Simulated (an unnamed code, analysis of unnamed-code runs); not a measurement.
# MgO (Fm-3m):V_O (F centre), energy along the line between two charge states (+1/0)

How strongly does a change of charge at V_O (F centre) couple to the lattice of MgO (Fm-3m)? We take a cell of 54 host atoms with 1 O taken out, with the states relaxed beforehand.

Program: the unnamed code. Level of theory: plane-wave PAW DFT, PBEsol; two charge states of a defect supercell on the line between their minima, with what follows for optical transitions and capture. Results are calculated unless marked as measured.

**1. The structure**

The cell holds 53 atoms: 27 Mg and 26 O. Cell: a = 8.940 Å, b = 8.940 Å, c = 8.940 Å, α = 60.0°, β = 60.0°, γ = 60.0°. It derives from MgO (space group Fm-3m). Nearest the centre at fractional (0.500, 0.500, 0.500): Mg34 at 2.13 Å, Mg32 at 2.13 Å, Mg50 at 2.13 Å, Mg28 at 2.13 Å, Mg46 at 2.14 Å, Mg44 at 2.14 Å, O16 at 2.98 Å, O33 at 2.98 Å.

Screening for the image-charge correction: ε∞ = 3.25, ε0 = 10.37, from a response run on this crystal (DFPT, PBEsol) at that run's own cell.

The cell's shortest repeat is 8.9 Å.

Found beforehand by place-levels on the two relaxed states: the level (+1/0) lies 2.05 eV above the valence top of a gap of 4.57 eV (PBEsol).

**2. Charge 0 at its own minimum**

This point is the zero of the line: the relaxed structure of the state that holds the electron.

Input file cc1.q0.l0/input.yaml:

```yaml
crystal:
  lattice:
    - [0.0, 6.3216057, 6.3216057]
    - [6.3216057, 0.0, 6.3216057]
    - [6.3216057, 6.3216057, 0.0]
  atoms:
    - { symbol: Mg, position: [0.00044125234, -0.00076112947, 0.00014844981] }
    - { symbol: O, position: [0.16702137321, 0.16581006495, 0.16673290939] }
    - { symbol: Mg, position: [0.00044352918, -0.00076382831, 0.3333513057] }
    - { symbol: O, position: [0.1670189473, 0.1658100674, 0.50042254859] }
    - { symbol: Mg, position: [0.00043842308, -0.00076950506, 0.66694722064] }
    - { symbol: O, position: [0.1668678598, 0.16566041569, 0.83372932498] }
    - { symbol: Mg, position: [0.00044115947, 0.33244059794, 0.00014817381] }
    - { symbol: O, position: [0.16702268406, 0.4994996936, 0.16672656614] }
    - { symbol: Mg, position: [0.00047414834, 0.33255592965, 0.33347187618] }
    - { symbol: O, position: [0.16658853906, 0.49923049698, 0.50014944321] }
    - { symbol: Mg, position: [0.00044576105, 0.33244298319, 0.66693884833] }
    - { symbol: O, position: [0.1665895098, 0.49923131826, 0.83400495395] }
    - { symbol: Mg, position: [0.00045394008, 0.66601948139, 0.00014684998] }
    - { symbol: O, position: [0.16686944453, 0.83280480833, 0.16657876603] }
    - { symbol: Mg, position: [0.00044182437, 0.66603175921, 0.33335471912] }
    - { symbol: O, position: [0.16659465903, 0.83307835389, 0.50015171034] }
    - { symbol: Mg, position: [0.00042561475, 0.66590498914, 0.66682104036] }
    - { symbol: O, position: [0.16687265064, 0.83280296526, 0.83372290402] }
    - { symbol: Mg, position: [0.33364993135, -0.00076532414, 0.00015587302] }
    - { symbol: O, position: [0.5007145902, 0.1658110945, 0.16672797973] }
    - { symbol: Mg, position: [0.33376724966, -0.00073992487, 0.33347679673] }
    - { symbol: O, position: [0.50044270545, 0.16537993011, 0.50015399973] }
    - { symbol: Mg, position: [0.33364754483, -0.00076486079, 0.66694877423] }
    - { symbol: O, position: [0.50044077352, 0.16538110074, 0.83400924496] }
    - { symbol: Mg, position: [0.33377015928, 0.3325564004, 0.00017550473] }
    - { symbol: O, position: [0.50044537619, 0.49923070545, 0.16629361857] }
    - { symbol: Mg, position: [0.33376991239, 0.33255416356, 0.33347453498] }
    - { symbol: Mg, position: [0.33185118164, 0.3306392969, 0.6687472894] }
    - { symbol: O, position: [0.50044610057, 0.49923356151, 0.83399575457] }
    - { symbol: Mg, position: [0.33364791179, 0.66602963759, 0.00015198931] }
    - { symbol: O, position: [0.50044539579, 0.83308675601, 0.16629706379] }
    - { symbol: Mg, position: [0.33185508379, 0.66782124203, 0.33155334446] }
    - { symbol: O, position: [0.50044365195, 0.83309063547, 0.50015248113] }
    - { symbol: Mg, position: [0.33185678045, 0.66783648239, 0.66873803594] }
    - { symbol: O, position: [0.50017430544, 0.83265558519, 0.83357526989] }
    - { symbol: Mg, position: [0.66723973359, -0.00077100329, 0.00015790989] }
    - { symbol: O, position: [0.8340150325, 0.16565957711, 0.16657983319] }
    - { symbol: Mg, position: [0.66723314157, -0.00075975304, 0.33335882932] }
    - { symbol: O, position: [0.83429414514, 0.16537613325, 0.50015314044] }
    - { symbol: Mg, position: [0.66711676288, -0.00079119405, 0.66682829682] }
    - { symbol: O, position: [0.834017071, 0.16565609658, 0.83372296186] }
    - { symbol: Mg, position: [0.66723895747, 0.33244028707, 0.00014666885] }
    - { symbol: O, position: [0.8342922176, 0.49923154407, 0.16629895611] }
    - { symbol: Mg, position: [0.66903652998, 0.33064133302, 0.33155253816] }
    - { symbol: O, position: [0.83429067726, 0.49923581316, 0.50015104189] }
    - { symbol: Mg, position: [0.6690458852, 0.33063535107, 0.66875031285] }
    - { symbol: O, position: [0.83386303928, 0.4989637266, 0.83357298443] }
    - { symbol: Mg, position: [0.66711981254, 0.66591058045, 0.00012142892] }
    - { symbol: O, position: [0.8340170985, 0.8328047973, 0.16658040609] }
    - { symbol: Mg, position: [0.66904140303, 0.66783283351, 0.33155174857] }
    - { symbol: O, position: [0.83386458109, 0.83265335725, 0.49988603484] }
    - { symbol: Mg, position: [0.66712317405, 0.66591749257, 0.6668222415] }
    - { symbol: O, position: [0.83386534251, 0.8326533097, 0.83357249653] }
  host:
    repeats: [3, 3, 3]
    atoms:
      - { symbol: Mg, position: [0.0, 0.0, 0.0] }
      - { symbol: O, position: [0.5, 0.5, 0.5] }
basis:
  ecutwfc: 420
  xc_grid: 2
hamiltonian:
  xc: pbesol
kpoints:
  mp_grid: { grid: [1, 1, 1] }
scf:
  occupations: { method: fermi_dirac, width: 0.01 }
  max_iter: 80
output:
  forces: true
  charged_corrections:
    epsilon: 3.25
    static_epsilon: 10.37
    defect_position: [0.5, 0.5, 0.5]
  eigenvalues: true
checkpoint:
  read: "../q0.relax_smeared.run"
  write: "../cc1.q0.l0.run"
  compress: false
  write_wavefunctions: false
  write_every: 100000
```

The run is started by

```bash
$ dft run input.yaml --threads 4 --pin off --max-ram 7536MiB --backend cpu --events-out ev --progress --plain --runs-dir out
```

Numbers of over 12 decimals in the logs are rounded to 6 here.

Output:

```text
[... repeated set-up lines and file paths are left out, and long positions are rounded to six places ...]
Warning: at least one further symmetry operation maps every atom of the structure, as the run holds it, onto an atom to within 1.42e-5 (fractional), and is not used: to satisfy it, and what else the atoms miss by up to 2.00e-5, twice [...]
Engine: dft, x86_64-unknown-linux-gnu
Pseudopotentials: kind: paw
Pseudopotential: Mg, paw, valence charge 10, recommended cutoff 420 eV (normal), Mg.paw
Pseudopotential: O, paw, valence charge 6, recommended cutoff 420 eV (normal), O.paw
Functional definition: PBEsol
  exchange = pbesol_x
  correlation = pbesol_c
Crystal: 53 atoms, lattice volume = 505.257 Å³
Basis set: ecut = 420 eV, 9841 PW (Γ), exchange–correlation on 120×120×120 points (8 copies of the dense FFT grid, shifted against one another)
Bands: 266, of which v1, the nominal top of the filled ones, is band 213 counted from 1 (212 counted from 0)
Symmetry: 1 space group operations
Space group: P1 (ITA 1), of the structure as read, at distance tolerance 8.0e-5 Å
k-points: 1
Non-local potential: Mg, projectors of the file, l = 0: 3, l = 1: 2, l = 2: 1
Non-local potential: O, projectors of the file, l = 0: 2, l = 1: 2, l = 2: 1
PAW form: soft (Blöchl's): semilocal exchange-correlation on the pseudo side does not see the compensation charge
PAW frozen core: Mg, regenerated for the run's functional, and the local potential with it (the file was generated under x = pbe(κ = 0.804, μ = 0.219515), c = pbe(β = 0.066725))
PAW frozen core: O, regenerated for the run's functional, and the local potential with it (the file was generated under x = pbe(κ = 0.804, μ = 0.219515), c = pbe(β = 0.066725))
PAW one-centre angular grid: Mg, 110 points (default); XC on 64 Gauss nodes
PAW one-centre angular grid: O, 110 points (default); XC on 64 Gauss nodes
Initial density: read from a saved state, or passed on in memory by an earlier SCF of this step, an earlier step, the calling program or the single point that the run made first
Initial wavefunctions: those read from a saved state, or passed on in memory by an earlier step or the calling program
Functional: x = pbesol(κ = 0.804, μ = 0.123457), c = pbesol(β = 0.046)
SCF iter   1: F=—  HF=-66281.837122 eV  |F-HF|=—  |Δ(HF+E_count)|=         —  Δρ=4.86e-6  dr2=8.34e-8  ethr=6.19e-11  ⟨swp⟩=4.0  Hψ=654  notcnv=0
preconditioner: auto → Resta (q_TF=auto, 2.652 Å⁻¹)  ε∞=3.4  [insulator: Δε(μ)=3.056 eV  Ē_g=15.501 eV  σ=0.010 eV  W_gap=1.00  n_scr=168 (ndim 8)  ℏωp=23.9 eV  f_vac=0.000  D(μ)=0.00/eV (n_scr^D=0)  ε∞_Penn≈3.4]
SCF iter   2: F=-66281.837122 eV  HF=-66281.837122 eV  |F-HF|=1.16e-10  |Δ(HF+E_count)|=   1.89e-8  Δρ=1.43e-6  dr2=8.38e-9  ethr=1.96e-11  ⟨swp⟩=4.0  Hψ=590  notcnv=0
SCF 1 converged in 2 iterations: F = -66281.837122 eV  dr2 = 8.38e-9
  greatest PAW one-centre occupation: 1.000 electrons in one spin orbital (limit 2), on the Mg atom at site 37 (counted from 0), in its partial waves of l = 0
SCF converged after 2 iterations
Free energy (F): -66281.837122 eV
Harris-Foulkes:  -66281.837122 eV  (|F-HF|=1.16e-10)
Internal energy: -66281.837122 eV  (E = F + TS)
E sigma→0 (E₀):  -66281.837122 eV
Fermi energy:    11.486127 eV
--- Per-component energies (eV) ---
  E_band       = -7956.834086
  E_kinetic    = 6713.301638
  E_local      = -43614.083615  (includes V_loc(G=0)·N_el)
  E_nonlocal   = 3834.525485
  E_hartree    = 15125.310451
  E_xc         = -2731.020959
  E_vxc        = -3519.218698  (∫ρ·V_xc dr)
  E_paw        = -11543.260267  (= ΣΔE_a)
  E_vpaw       = -1622.041952  (= ΣTr[D̂ρ^β])
  E_aug_tail   = 0.065586  (compensation charges beyond the density's cutoff)
  E_ewald      = -34069.182207
  E_core_change = 2.506767  (= ΣΔE_core)
  E_smearing   = -0.000000  (= −TS)
  E_closure    = -0.000000  (closes the sum)
  Σ components = -66281.837122   (vs F -66281.837122, Δ=0.00e0)
--- Forces (eV/Å), atoms counted from 1 ---
  atom   1  Mg    -0.00033230     0.00027656    -0.00026264
  atom   2  O     -0.00018385    -0.00022452    -0.00006487
  [... 9 atoms left out ...]
  atom  12  O     -0.00028011     0.00001024     0.00032378
  [... 3 atoms left out ...]
  atom  16  O      0.00003194    -0.00013129     0.00035492
  [... 11 atoms left out ...]
  atom  28  Mg    -0.00001149    -0.00007867    -0.00040611
  [... 2 atoms left out ...]
  atom  31  O      0.00009745     0.00017956    -0.00028991
  atom  32  Mg     0.00041150    -0.00045018    -0.00002726
  atom  33  O     -0.00034134    -0.00028958    -0.00010281
  atom  34  Mg     0.00015266     0.00011608    -0.00073073
  [... 9 atoms left out ...]
  atom  44  Mg    -0.00017551     0.00039635    -0.00000949
  [... 1 atom left out ...]
  atom  46  Mg    -0.00010943    -0.00035841    -0.00015933
  [... 3 atoms left out ...]
  atom  50  Mg    -0.00009015     0.00021515    -0.00000497
  [... 3 atoms left out ...]
  max |Σ_I F_I| component: 7.47e-5 eV/Å
--- Band table (eV) ---
  k-point 0: bands = ["-64.0624", "-64.0598", "-64.0597", "-64.0597", [... 258 left out ...] "20.1181", "20.1182", "20.1182", "20.1950"]
```

Run time: 2 s. Hardware: 4 threads of Intel Xeon Platinum 8488C (Sapphire Rapids), shared host; peak memory 0.72 GiB; 5.1 s of CPU time.

**3. The two energy curves**

To see how much energy the lattice takes up, both states are solved on one line of structures that joins their minima and runs past them.

Structures on the straight line R(λ) = R₀ + λ (R₁ − R₀), with the centre of mass held: λ = 0 is the minimum of charge 0, λ = 1 that of charge +1. Each run starts from a saved state.

One of them, charge +1, moment 1, at λ = -1:

The input cc1.qp1_M1.lm1/input.yaml repeats cc1.q0.l0/input.yaml but for the atoms, which stand at λ = -1, and these sections:

```yaml
total_charge: 1
magnetization:
  spin_polarized: true
  initial_magnetization: 1
  spin_locking: { lock_magnetization: hard }
output:
  forces: true
  charged_corrections:
    epsilon: 3.25
    static_epsilon: 10.37
    defect_position: [0.5, 0.5, 0.5]
checkpoint:
  read: "../qp1_M1.relax_smeared.run"
  write: "../cc1.qp1_M1.lm1.run"
  compress: false
  write_wavefunctions: false
  write_every: 100000
```

Output:

```text
[...]
Warning: checkpoint.read: the run can stay near the saved state's solution: 53 site(s) moved relative to the saved geometry (max |Δs| = 1.422e-2 fractional); [...]
[...]
Crystal: 53 atoms, lattice volume = 505.257 Å³
Basis set: ecut = 420 eV, 9841 PW (Γ), exchange–correlation on 120×120×120 points (8 copies of the dense FFT grid, shifted against one another)
[...]
E_corr1          = +0.803355  (monopole, q²α_M/2εL)
  F Makov-Payne    = n/a  (the rows are of the electrons' constant alone; dft place-levels tells what screens the charge)
  no potential alignment in this run, which stands beside a crystal: run the host's input off dft write-host-input, and read the two finished runs by dft place-levels (neither reads a slab, a wire or a sheet, whose cell leaves a vacuum)
--- Band table (eV) ---
[...]
[key lines of the parts left out:]
SCF converged after 8 iterations
Magnetization: 1.0000 μB (213.0000 up, 212.0000 down)
Free energy (F): -66290.148834 eV
Fermi energy:    8.413474 (↑ 10.529231, ↓ 8.410832) eV
```

Wall time 7.5 s (4 threads); peak memory 1 GiB; 23 s of CPU time.

One of them, charge 0, at λ = -1:

The input cc1.q0.lm1/input.yaml has the atoms of cc1.qp1_M1.lm1/input.yaml; these sections differ:

```yaml
checkpoint:
  read: "../q0.relax_smeared.run"
  write: "../cc1.q0.lm1.run"
  compress: false
  write_wavefunctions: false
  write_every: 100000
```

Left out against it: total_charge and magnetization.

Output:

```text
[...]
Crystal: 53 atoms, lattice volume = 505.257 Å³
Basis set: ecut = 420 eV, 9841 PW (Γ), exchange–correlation on 120×120×120 points (8 copies of the dense FFT grid, shifted against one another)
Bands: 266, of which v1, the nominal top of the filled ones, is band 213 counted from 1 (212 counted from 0)
Symmetry: 1 space group operations
[...]
k-points: 1
[...]
atom  32  Mg     0.00081794    -1.36007368    -0.00005264
  atom  33  O     -0.48372768    -0.00054826    -0.48318214
  atom  34  Mg     1.35955234     0.00029687    -0.00136702
  [... 9 atoms left out ...]
  atom  44  Mg    -1.35961244     0.00073915     0.00000720
  [... 1 atom left out ...]
  atom  46  Mg     0.00002612     1.35869416    -0.00019009
  [... 3 atoms left out ...]
  atom  50  Mg    -0.00018374     0.00045646     1.35932918
  [... 3 atoms left out ...]
  max |Σ_I F_I| component: 1.98e-6 eV/Å
--- Band table (eV) ---
[...]
[key lines of the parts left out:]
SCF converged after 7 iterations
Free energy (F): -66281.386422 eV
Fermi energy:    11.029637 eV
```

Wall time 3.6 s (4 threads); peak memory 0.75 GiB.

Energies over each state's lowest point (eV):

```
   λ  Q (amu½ Å)  charge +1, moment 1  charge 0
  -1      -1.071               1.9201    0.4507
-0.5      -0.536               1.0776    0.1105
   0       0.000               0.4777    0.0000
0.25       0.268               0.2683    0.0266
 0.5       0.536               0.1190    0.1052
0.75       0.803               0.0297    0.2335
   1       1.071               0.0000    0.4094
 1.5       1.607               0.1181    0.8951
   2       2.142               0.4695    1.5463
```

The 18 points took 94 s together, 4.6 s each at the median.

On a common scale the upper curve is charge +1 with an electron at the conduction bottom, so its minimum is set 2.52 eV (gap less level) over that of charge 0.

**4. Analysis of the line**

Each curve is fitted by a parabola E = ½ Ω² Q² through its own minimum; ħΩ is the phonon energy of the one effective mode and S = relaxation energy / ħΩ its Huang–Rhys factor.

ΔQ = 1.071 amu½ Å, ΔR = 0.226 Å, so the mode's mass is 22.4 amu.

```
              state  ħΩ (meV)  relaxation energy (eV)     S  largest miss of the parabola (meV)
charge +1, moment 1      59.1                   0.478  8.08                                 9.7
           charge 0      53.5                   0.409  7.65                                57.4
```

The fit is rough: for the lower state it misses by up to 57 meV, the two points next to the minimum give ħΩ = 57 meV, and relaxation energy and ΔQ alone give 55 meV.

Move from the lower to the upper state's minimum by atom:

```
atom    x (Å)    y (Å)    z (Å)    size
Mg28   0.0000   0.0000  -0.0810  0.0810
Mg32   0.0000  -0.0810   0.0000  0.0810
Mg44  -0.0810   0.0000   0.0000  0.0810
Mg34   0.0810   0.0000   0.0000  0.0810
Mg50   0.0000   0.0000   0.0810  0.0810
Mg46   0.0000   0.0810   0.0000  0.0810
 O33  -0.0220   0.0000  -0.0210  0.0304
 O26   0.0220   0.0220   0.0000  0.0311
 O10   0.0000   0.0220   0.0220  0.0311
 O24   0.0000  -0.0210   0.0220  0.0304
 O12  -0.0210   0.0000   0.0210  0.0297
 O39   0.0210  -0.0210   0.0000  0.0297
```

**5. Vertical changes of charge, corrected**

In an optical transition the ions can't follow, so only the electrons screen the change of charge; place-levels corrects the end points with that in mind.

Input file cc1.vertical.yaml:

```yaml
host:
  run: host.point.run
states: [qp1_M1.point.run, q0.point.run]
geometry_from:
  qp1_M1.point.run: qp1_M1.relax_smeared.run
  q0.point.run: q0.relax_smeared.run
  cc1.qp1_M1.l1.run: qp1_M1.relax_smeared.run
  cc1.q0.l0.run: q0.relax_smeared.run
chemical_potentials:
  O:
    energy: -558.282649
    dataset: "<sha256 of the dataset>"
epsilon: 3.25
static_epsilon: 10.37
vertical:
  - { from: cc1.qp1_M1.l1.run, to: cc1.q0.l1.run, alignment: { sites: { defect_position: [0.5, 0.5, 0.5] } } }
  - { from: cc1.q0.l0.run, to: cc1.qp1_M1.l0.run, alignment: { sites: { defect_position: [0.5, 0.5, 0.5] } } }
```

The run is started by

```bash
$ dft place-levels cc1.vertical.yaml -- --threads 4 --pin off --max-ram 7536MiB
```

Output:

```text
[...]
(+1/0) 2.053 eV above the valence edge, 2.516 eV under the conduction edge
formation energy of charge +1: +3.763 eV with the Fermi level at the valence edge
formation energy of charge 0: +5.816 eV with the Fermi level at the valence edge
vertical +1 to 0: -1.616 eV against the conduction edge, +2.954 eV against the valence edge
  from vertical[0].from (cc1.qp1_M1.l1.run) to vertical[0].to (cc1.q0.l1.run): correction +0.390 eV (with +0.000 eV of the moments' energy among images, +0.000 omitted), at epsilon 3.25, the first's at 10.37; [...]
  one-particle level at charge +1: +2.327 eV over the valence edge, correction -0.325 eV
  of that level: its mesh has one k-point along a cell vector, or a list of points, so that it can be tenths of an eV off: output.eigenstates.nscf_kmesh removes part of the error, and two divisions an axis in kpoints.mp_grid remove most of it
  one-particle level at charge 0: +3.748 eV over the valence edge, correction +1.105 eV
[...]
vertical 0 to +1: +3.503 eV against the conduction edge, -1.067 eV against the valence edge
[...]
charge 0: +0.000 eV for its dipole among its images, +0.000 omitted
  of states[0] (qp1_M1.point.run): how wide its charge is, is not read beside other atoms or cores, and a band state would take no correction. [...]
  of states[1] (q0.point.run): its only k-point is the zone centre, where a defect's energies can be off by tenths of an eV or more: see "From the zone centre to a mesh" in the quickstart; [...]
  of vertical[0].from (cc1.qp1_M1.l1.run): its only k-point is the zone centre, where a defect's energies can be off by tenths of an eV or more: see "From the zone centre to a mesh" in the quickstart; [...]
  of vertical[0].to (cc1.q0.l1.run): its only k-point is the zone centre, where a defect's energies can be off by tenths of an eV or more: see "From the zone centre to a mesh" in the quickstart; [...]
  of vertical[1].from (cc1.q0.l0.run): its only k-point is the zone centre, where a defect's energies can be off by tenths of an eV or more: see "From the zone centre to a mesh" in the quickstart; [...]
  of vertical[1].to (cc1.qp1_M1.l0.run): its only k-point is the zone centre, where a defect's energies can be off by tenths of an eV or more: see "From the zone centre to a mesh" in the quickstart; [...]
```

The job ended after 0.34 s (4 threads).

Vertical changes of charge, corrected (eV). The first two columns give the cost with the electron taken from or given to that edge; the vertical level is the first column, with its sign turned where an electron leaves. One-particle levels count from the valence top, with their correction in brackets; a star marks one that the program finds not clear of the host's bands.

```
charges  cost, electron at the valence top  cost, electron at the conduction bottom  correction  one-particle level, first charge  second charge
+1 to 0                               2.95                                    -1.62        0.39                      2.33 (-0.32)   3.75 (+1.11)
0 to +1                              -1.07                                     3.50        0.61                      2.01 (+0.13)   0.32 (-1.35)
```

(Continued in part 2 of 2.)

[Logs are printed without paths, hosts, clocks, repeated set-up lines and the standing remarks that a program may print on its own settings, such as how far it seeks lower states.]

[Hosts, paths, dates, database ids (printed as entryN), source tags and the programs' standing remarks are cut or masked in the printed files.]

[For some hosts the program warned that the k-mesh of the response run may be too coarse for force constants and the static dielectric constant; such warnings are not shown here.]
